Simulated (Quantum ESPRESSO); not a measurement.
## Ta: vibrational entropy S against temperature, fitted and tested on a withheld row

System: Ta, 1 Ta in the cell, space group Im-3m. Cell as run: a = 2.875, b = 2.875, c = 2.875 Å, angles 70.5, 109.5, 70.5°, 1 atoms. From the study “Ta (Im-3m): phonons by linear response”.

Method: DFT PBE, scalar-relativistic, plane waves, PseudoDojo norm-conserving pseudopotentials (Quantum ESPRESSO 7.5). Settings shared by all rows: cutoff 64 Ry, 16×16×16 k-mesh, Marzari-Vanderbilt occupations, smearing width 0.02 Ry, 4×4×4 q-mesh, acoustic sum rule “simple”, DOS mesh 19×19×19. These are harmonic frequencies at zero temperature: anharmonic shifts and linewidths and thermal expansion are left out. Spin-orbit coupling is left out, which can matter for the heavy elements here.

Harmonic thermodynamic functions per atom, summed over the density of states scaled to three modes an atom; melting is ignored.

Results; the value marked ? is withheld:

```
temperature (K)  vibrational entropy S (J/mol-atom/K)
              0                                  0.00
             50                                  6.19
            100                                 17.71
            200                                 33.17
            300                                 42.92
            400                                 49.97
            500                                     ?
            600                                 59.99
            700                                 63.81
            800                                 67.13
            900                                 70.06
           1000                                 72.68
```

Choose a law, fit it, and give the withheld vibrational entropy S (temperature = 500 K).

**Law.** At high temperature the harmonic entropy is S = 3R [ln(T/θ₀) + 1] + b/T², with kθ₀ the geometric mean of ħω, so S − 3R ln T is a straight line in 1/T² (3R = 24.943 J/(mol K), T in K). Only rows from 300 K up are used. In symbols, S − 3R ln T = c0 + c1 (10⁴/T²), with vibrational entropy S in J/mol-atom/K.

**Fit.** Least squares on 7 rows: the means are 0.0371096 for 10⁴/T² and -99.5488 for S − 3R ln T; the sums about the means are Sxx = 0.00829651 and Sxy = 0.0222904. So c1 = Sxy/Sxx = 2.6867 and c0 = -99.5488 − c1 × 0.0371096 = -99.6485.

```
temperature (K)    10⁴/T²  S − 3R ln T  computed     fit  computed − fit
            300   0.11111     -99.3517     42.92  42.922          -0.002
            400    0.0625     -99.4775     49.97  49.967           0.003
            600  0.027778     -99.5712     59.99  59.987           0.003
            700  0.020408     -99.5962     63.81  63.813          -0.003
            800  0.015625     -99.6069     67.13  67.130           0.000
            900  0.012346     -99.6149     70.06  70.060           0.000
           1000      0.01     -99.6229     72.68  72.681          -0.001
```

The intercept is 3R (1 − ln θ₀), so θ₀ = exp(1 − c0/3R) = 148 K, or 103 cm⁻¹.

**Prediction.** At temperature = 500 K, 10⁴/T² = 0.04, the fit gives S − 3R ln T = -99.5410, so the law predicts 55.472 J/mol-atom/K. The computed value is 55.47 J/mol-atom/K, within one unit of its last digit of the prediction. The row lies between fitted rows, so this is an interpolation.

Wall times in the study that this comes from, which may hold more runs than are used here (PBE, Ta, 1 atom, k-mesh 16×16×16, cutoff 64 Ry), on shared hosts:

| program | run | q-mesh | hardware | wall time |
| --- | --- | --- | --- | --- |
| Quantum ESPRESSO's pw.x | SCF | – | 4 MPI ranks of Arm Neoverse V1 | 7.3 s |
| Quantum ESPRESSO's ph.x | phonons by linear response | 4×4×4 | 4 MPI ranks of Arm Neoverse V1 | 44 min |
| Quantum ESPRESSO's matdyn.x | phonon density of states | 4×4×4 | 1 thread of Arm Neoverse V1 | 2.9 s |

Each time is that of one step. Some steps read the files of earlier runs, which need not all be listed here.

[Host names and launcher messages were left out of these logs when they were recorded.]

[Logs are printed without paths, hosts, clocks, repeated set-up lines and the standing remarks that a program may print on its own settings, such as how far it seeks lower states.]

[Hosts, paths, dates, database ids (printed as entryN), source tags and the programs' standing remarks are cut or masked in the printed files.]
